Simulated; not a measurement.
## NbC (Niobocarbide, Fm-3m): modes against biaxial strain in the (111) plane

Wanted: the shifts of the zone-centre modes of NbC (Niobocarbide, Fm-3m) with strain.

Main program and level: unnamed code; DFT PBEsol, scalar-relativistic, plane waves, PAW; PAW set soft_1.

Most raw output is cut from this account.

## 1. The starting structure

The structure is cubic, space group Fm-3m (No. 225). The conventional cell has a = 4.469 Å, b = 4.469 Å, c = 4.469 Å, α = 90.00°, β = 90.00°, γ = 90.00°. Nearest to C lie 6 Nb at 2.23 Å. Nearest to Nb lie 6 C at 2.23 Å. Farther neighbours are not listed.

## 2. Relaxation

The cell and atoms are relaxed, since residual forces and stress would shift the frequencies.

File input.yaml:

```yaml
crystal:
  lattice:
    - [0.0, 2.23455, 2.23455]
    - [2.23455, 0.0, 2.23455]
    - [2.23455, 2.23455, 0.0]
  atoms:
    - { symbol: C, position: [0.5, 0.5, 0.5] }
    - { symbol: Nb, position: [0.0, 0.0, 0.0] }
kpoints:
  mp_grid: { grid: [16, 16, 16] }
hamiltonian:
  xc: pbesol
  pseudopotentials: { kind: paw, paw: { folder: soft_1 }, xc_functional: pbe }
scf:
  occupations: { method: gaussian, width: 0.1 }
output:
  forces: true
  stress: true
  eigenvalues: true
  write_density: true
  write_potential: true
  elf: true
  volumetric_format: npy
relax:
  adjacent_minimum: "off"
  f_tol: 0.005
  max_steps: 80
  cell: { stress_tol: 0.05 }
```

Launch:

```console
dft run input.yaml --threads 4 --pin off --max-ram 10240MiB --backend cpu --events-out ev --progress --plain --runs-dir out
```

Elapsed: 4.5 s, on 4 threads of Arm Neoverse V2, shared host; peak memory 0.35 GiB; 16 s of CPU time.

Relaxation path:

```
step  energy less that of the first step (eV)  largest force component (eV/Å)  pressure (GPa)  volume (Å³)
   1                                   0.0000                          0.0000           -4.03        22.32
   2                                  -0.0030                          0.0000            2.20        21.88
   3                                  -0.0039                          0.0000           -0.04        22.03
  4*                                  -0.0036                          0.0000           -0.06        22.03
   5                                  -0.0037                          0.0000            0.00        22.03
  6*                                  -0.0036                          0.0000            0.00        22.03
```

Relaxation steps marked * repeat the geometry before them on a plane-wave basis chosen anew for their cell, so energy and pressure can jump there.

Forces are held to the 48 operations that the run works with; a distortion that breaks them can't arise in this run.

```
conventional cell, symmetrised  before  after  change
                         a (Å)   4.469  4.450  -0.4 %
                         b (Å)   4.469  4.450  -0.4 %
                         c (Å)   4.469  4.450  -0.4 %
              volume (Å³/atom)   11.16  11.01  -1.3 %
```

The relaxed structure:

```
C Nb
1.0
     0.00000    2.22493    2.22493
     2.22493    0.00000    2.22493
     2.22493    2.22493    0.00000
C Nb
1 1
Direct
  0.50000 0.50000 0.50000
  0.00000 0.00000 0.00000
```

This step gave:

| Item | Value |
| --- | --- |
| pressure | -7.86e-4 GPa |
| volume per atom | 11.01 Å³ |
| gap on the k-mesh | 0 eV |

ELF in the ac plane of the conventional cell at fractional y = 0.000, with atoms of C and Nb within 0.2 Å of it. It is the smooth field of the valence electrons, not physical close to the nuclei.

Ten even steps from '0' (0.10) to '9' (0.76), each cell a mean:
```
59727942793496
98416999983269
43114677652124
33321122211233
99731477621589
68933898962697
06934952872792
27934965972794
99832699841699
76521244311467
22112333332112
76215899973147
89626976893389
28727920693495
```
Columns run along a (4.4 Å), rows up along c (4.4 Å), edges of the conventional cell, whose origin can differ from the input's. Atoms in or near the plane, at fractional coordinates: C at (0.50, 0.00), C at (0.00, 0.50), Nb at (0.00, 0.00), Nb at (0.50, 0.50).

Electrostatic potential energy in the ac plane of the conventional cell at fractional y = 0.000, with atoms of C and Nb within 0.2 Å of it. With pseudopotentials it is smooth inside the atoms' cores, unlike the true potential.

Values in eV, 14 rows by 14 columns, each cell a mean:
```
-55 -45 -19   7  13  -5 -34 -41 -21   8  12  -5 -33 -52
-37 -26  -5  12  16  11  -5 -10   3  15  15   5 -16 -33
 -7   0  10  16  18  16  13  12  15  17  17  14   5  -5
 11  14  17  18  16  12   7   5   9  14  17  17  15  12
  5  12  17  17  10  -5 -19 -23 -13   4  14  17  15   8
-28 -10  12  14   0 -26 -45 -49 -37 -13   9  15   3 -21
-48 -28   5  11  -7 -37 -55 -56 -49 -23   5  12 -10 -41
-41 -21   8  12  -5 -33 -52 -55 -45 -19   7  13  -5 -34
-10   3  15  15   5 -16 -33 -37 -26  -5  12  16  11  -5
 12  15  17  17  14   5  -5  -7   0  10  16  18  16  13
  5   9  14  17  17  15  12  11  14  17  18  16  12   7
-23 -13   4  14  17  15   8   5  12  17  17  10  -5 -19
-49 -37 -13   9  15   3 -21 -28 -10  12  14   0 -26 -45
-56 -49 -23   5  12 -10 -41 -48 -28   5  11  -7 -37 -55
```
Columns run along a (4.4 Å; values clipped at the 3rd and 97th percentile), rows up along c (4.4 Å), edges of the conventional cell, whose origin can differ from the input's. Atoms in or near the plane, at fractional coordinates: C at (0.50, 0.00), C at (0.00, 0.50), Nb at (0.00, 0.00), Nb at (0.50, 0.50).

Valence density in the ac plane of the conventional cell at fractional y = 0.000, with atoms of C and Nb within 0.2 Å of it. It is the smooth field of the valence electrons, not physical close to the nuclei.

Ten even steps from '0' (0.2 e/Å³) to '9' (5.0 e/Å³), each cell a mean:
```
98300122210169
74100112100036
11000000000001
00000000000000
10000134200001
22001489720012
22101799940022
22101699830012
21000367410011
00000011100000
00000000000000
42000011000013
97200122200148
99400222210179
```
Columns run along a (4.4 Å), rows up along c (4.4 Å), edges of the conventional cell, whose origin can differ from the input's. Atoms in or near the plane, at fractional coordinates: C at (0.50, 0.00), C at (0.00, 0.50), Nb at (0.00, 0.00), Nb at (0.50, 0.50).

In this step the volume went from 11.16 to 11.01 Å³/atom.

## 3. Tight relaxation

Phonons need small forces and stress, so the relaxation is finished with tight tolerances on 16×16×16 k points.

input.yaml, the sections that differ from step 2:

```yaml
crystal:
  lattice:
    - [0.0, 2.2249334336, 2.2249334336]
    - [2.2249334336, 0.0, 2.2249334336]
    - [2.2249334336, 2.2249334336, 0.0]
  atoms:
    - { symbol: C, position: [0.5, 0.5, 0.5] }
    - { symbol: Nb, position: [0.0, 0.0, 0.0] }
scf:
  occupations: { method: methfessel_paxton, width: 0.2 }
output:
  forces: true
  stress: true
  eigenvalues: true
relax:
  adjacent_minimum: "off"
  f_tol: 0.001
  max_steps: 60
  cell: { stress_tol: 0.01 }
# kpoints, hamiltonian: as in step 2
```

Elapsed: 2.4 s, on 4 threads; peak memory 0.35 GiB; 8.4 s of CPU time.

Little changed from the start: no atom moved by 0.005 Å and no cell edge by 0.1 %.

Numbers from this step:

```yaml
pressure: 0.007286 GPa
```

The forces vanish by symmetry and the pressure is 0.007 GPa, within the tolerances set. The cell now holds 11.01 Å³/atom.

## 4. Zone-centre response at rest

Phonons follow from the second derivative of the energy, found here by linear response.

The modes at rest are the reference of the series.

input.yaml, the sections that differ from step 3:

```yaml
crystal:
  lattice:
    - [0.0, 2.2248818831, 2.2248818831]
    - [2.2248818831, 0.0, 2.2248818831]
    - [2.2248818831, 2.2248818831, 0.0]
  atoms:
    - { symbol: C, position: [0.5, 0.5, 0.5] }
    - { symbol: Nb, position: [0.0, 0.0, 0.0] }
output:
  eigenvalues: true
phonons:
  method: dfpt
# kpoints, hamiltonian, scf: as in step 3
# relax: removed
```

The job ended after 7.5 s (4 threads; peak memory 0.59 GiB).

Numbers from this step:

```
sum-rule residual before enforcement                    : 1.53e-5 eV/Å²
point group                                             : m-3m
highest optical mode at the zone centre (no LO-TO term) : 545.1 cm⁻¹
lowest optical zone-centre mode                         : 545.1 cm⁻¹
```

Patterns of degenerate modes are one choice out of their space. Modes at Γ, with each element's share of the kinetic energy:

```
mode  frequency (cm⁻¹)  symmetry  C %  Nb %
   1               0.0  acoustic   11    89
   2               0.0  acoustic   11    89
   3               0.0  acoustic   11    89
   4             545.1       T1u   89    11
   5             545.1       T1u   89    11
   6             545.1       T1u   89    11
```

Displacements in mode 6 (545.1 cm⁻¹), the largest set to 1:
```
C1   0.00  0.00  1.00
Nb2  0.00  0.00 -0.13
```

Before it was imposed, the acoustic sum rule was missed by 1.5e-5 eV/Å². Small misses are needed for a sound result but don't prove that mesh and cutoff are converged. The lowest optical mode is real, 545 cm⁻¹.

## 5. A member of the series: biaxial strain of +4 % in the (111) plane

The cell takes a biaxial strain of +4 % in the (111) plane. The strained lengths are held, while the rest of the cell and the atoms relax.

input.yaml, the sections that differ from step 4:

```yaml
crystal:
  lattice:
    - [-0.0907015078, 2.2231756509, 2.2231756509]
    - [2.2231756509, -0.0907015078, 2.2231756509]
    - [2.2231756509, 2.2231756509, -0.0907015078]
  atoms:
    - { symbol: C, position: [0.5, 0.5, 0.5] }
    - { symbol: Nb, position: [0.0, 0.0, 0.0] }
  conventional_axes: [[-1, 1, 0], [0, -1, 1], [1, 1, 1]]
output:
  forces: true
  stress: true
  eigenvalues: true
relax:
  adjacent_minimum: "off"
  f_tol: 0.001
  max_steps: 60
  cell: { stress_tol: 0.01, fix: [a, b, gamma] }
# kpoints, hamiltonian, scf: as in step 4
# phonons: removed
```

Wall time 14 s (4 threads); peak memory 0.46 GiB.

The steps of the relaxation:

```
step  energy less that of the first step (eV)  largest force component (eV/Å)  pressure (GPa)  volume (Å³)
   1                                   0.0000                          0.0000          -16.07        23.32
   2                                   0.0000                          0.0000          -12.24        22.98
   3                                  -0.0018                          0.0000          -14.29        23.16
   4                                  -0.0018                          0.0000          -14.27        23.16
  5*                                  -0.0017                          0.0000          -14.28        23.16
   6                                  -0.0017                          0.0000          -14.27        23.16
  7*                                  -0.0017                          0.0000          -14.27        23.16
```

Relaxation steps marked * repeat the geometry before them on a plane-wave basis chosen anew for their cell, so energy and pressure can jump there. Relaxation step 2 was tried and not accepted.

The run keeps the 12 symmetry operations that it works with, so distortions that break them were not tested.

```
conventional cell, symmetrised  before  after  change
                         a (Å)   3.272  3.272  +0.0 %
                         b (Å)   3.272  3.272  +0.0 %
                         c (Å)   7.544  7.492  -0.7 %
              volume (Å³/atom)   11.66  11.58  -0.7 %
```

Final coordinates:

```
C Nb
1.0
    -0.10084    2.21303    2.21303
     2.21303   -0.10084    2.21303
     2.21303    2.21303   -0.10084
C Nb
1 1
Direct
  0.50000 0.50000 0.50000
  0.00000 0.00000 0.00000
```

This step gave:

```yaml
pressure: -14.27 GPa
volume_per_atom: 11.58 Å³
```

The forces vanish by symmetry.

The cell shrank by 0.7 % in volume.

## 6. Zone-centre modes of the member: biaxial strain of +4 % in the (111) plane

The zone-centre modes follow for biaxial strain of +4 % in the (111) plane.

input.yaml, the sections that differ from step 5:

```yaml
crystal:
  lattice:
    - [-0.1008436326, 2.2130335261, 2.2130335261]
    - [2.2130335261, -0.1008436326, 2.2130335261]
    - [2.2130335261, 2.2130335261, -0.1008436326]
  atoms:
    - { symbol: C, position: [0.5, 0.5, 0.5] }
    - { symbol: Nb, position: [0.0, 0.0, 0.0] }
output:
  eigenvalues: true
phonons:
  method: dfpt
# kpoints, hamiltonian, scf: as in step 5
# relax: removed
```

It took 23 s on 4 threads; peak memory 1.2 GiB.

Numbers from this step:

```yaml
sum_rule_residual_before_enforcement: 1.43e-4 eV/Å²
point_group: -3m
highest_optical_mode_at_the_zone_centre_no_lo_to_term: 493.8 cm⁻¹
lowest_optical_zone_centre_mode: 479.4 cm⁻¹
```

Patterns of degenerate modes are one choice out of their space. Modes at Γ, with each element's share of the kinetic energy:

```
mode  frequency (cm⁻¹)  symmetry  C %  Nb %
   1               0.0  acoustic   11    89
   2               0.0  acoustic   11    89
   3               0.0  acoustic   11    89
   4             479.4        Eu   89    11
   5             479.4        Eu   89    11
   6             493.8       A2u   89    11
```

The lowest optical mode is real, 479 cm⁻¹, and the highest lies at 493.8 cm⁻¹.

Between step 4 and this run (strain 4 %) the value for the highest optical mode at the zone centre (no LO-TO term) moves from 545 cm⁻¹ to 494 cm⁻¹ (-9 %).

## 7. A member of the series: biaxial strain of -4 % in the (111) plane

The cell takes a biaxial strain of -4 % in the (111) plane. The strained lengths are held, while the rest of the cell and the atoms relax.

input.yaml, the sections that differ from step 6:

```yaml
crystal:
  lattice:
    - [0.0921227097, 2.2280093176, 2.2280093176]
    - [2.2280093176, 0.0921227097, 2.2280093176]
    - [2.2280093176, 2.2280093176, 0.0921227097]
  atoms:
    - { symbol: C, position: [0.5, 0.5, 0.5] }
    - { symbol: Nb, position: [0.0, 0.0, 0.0] }
  conventional_axes: [[-1, 1, 0], [0, -1, 1], [1, 1, 1]]
output:
  forces: true
  stress: true
  eigenvalues: true
relax:
  adjacent_minimum: "off"
  f_tol: 0.001
  max_steps: 60
  cell: { stress_tol: 0.01, fix: [a, b, gamma] }
# kpoints, hamiltonian, scf: as in step 6
# phonons: removed
```

It took 13 s on 4 threads; peak memory 0.45 GiB; 47 s of CPU time.

[end of part 1 of 2]

[Logs are printed without paths, hosts, clocks, repeated set-up lines and the standing remarks that a program may print on its own settings, such as how far it seeks lower states.]

[Hosts, paths, dates, database ids (printed as entryN), source tags and the programs' standing remarks are cut or masked in the printed files.]
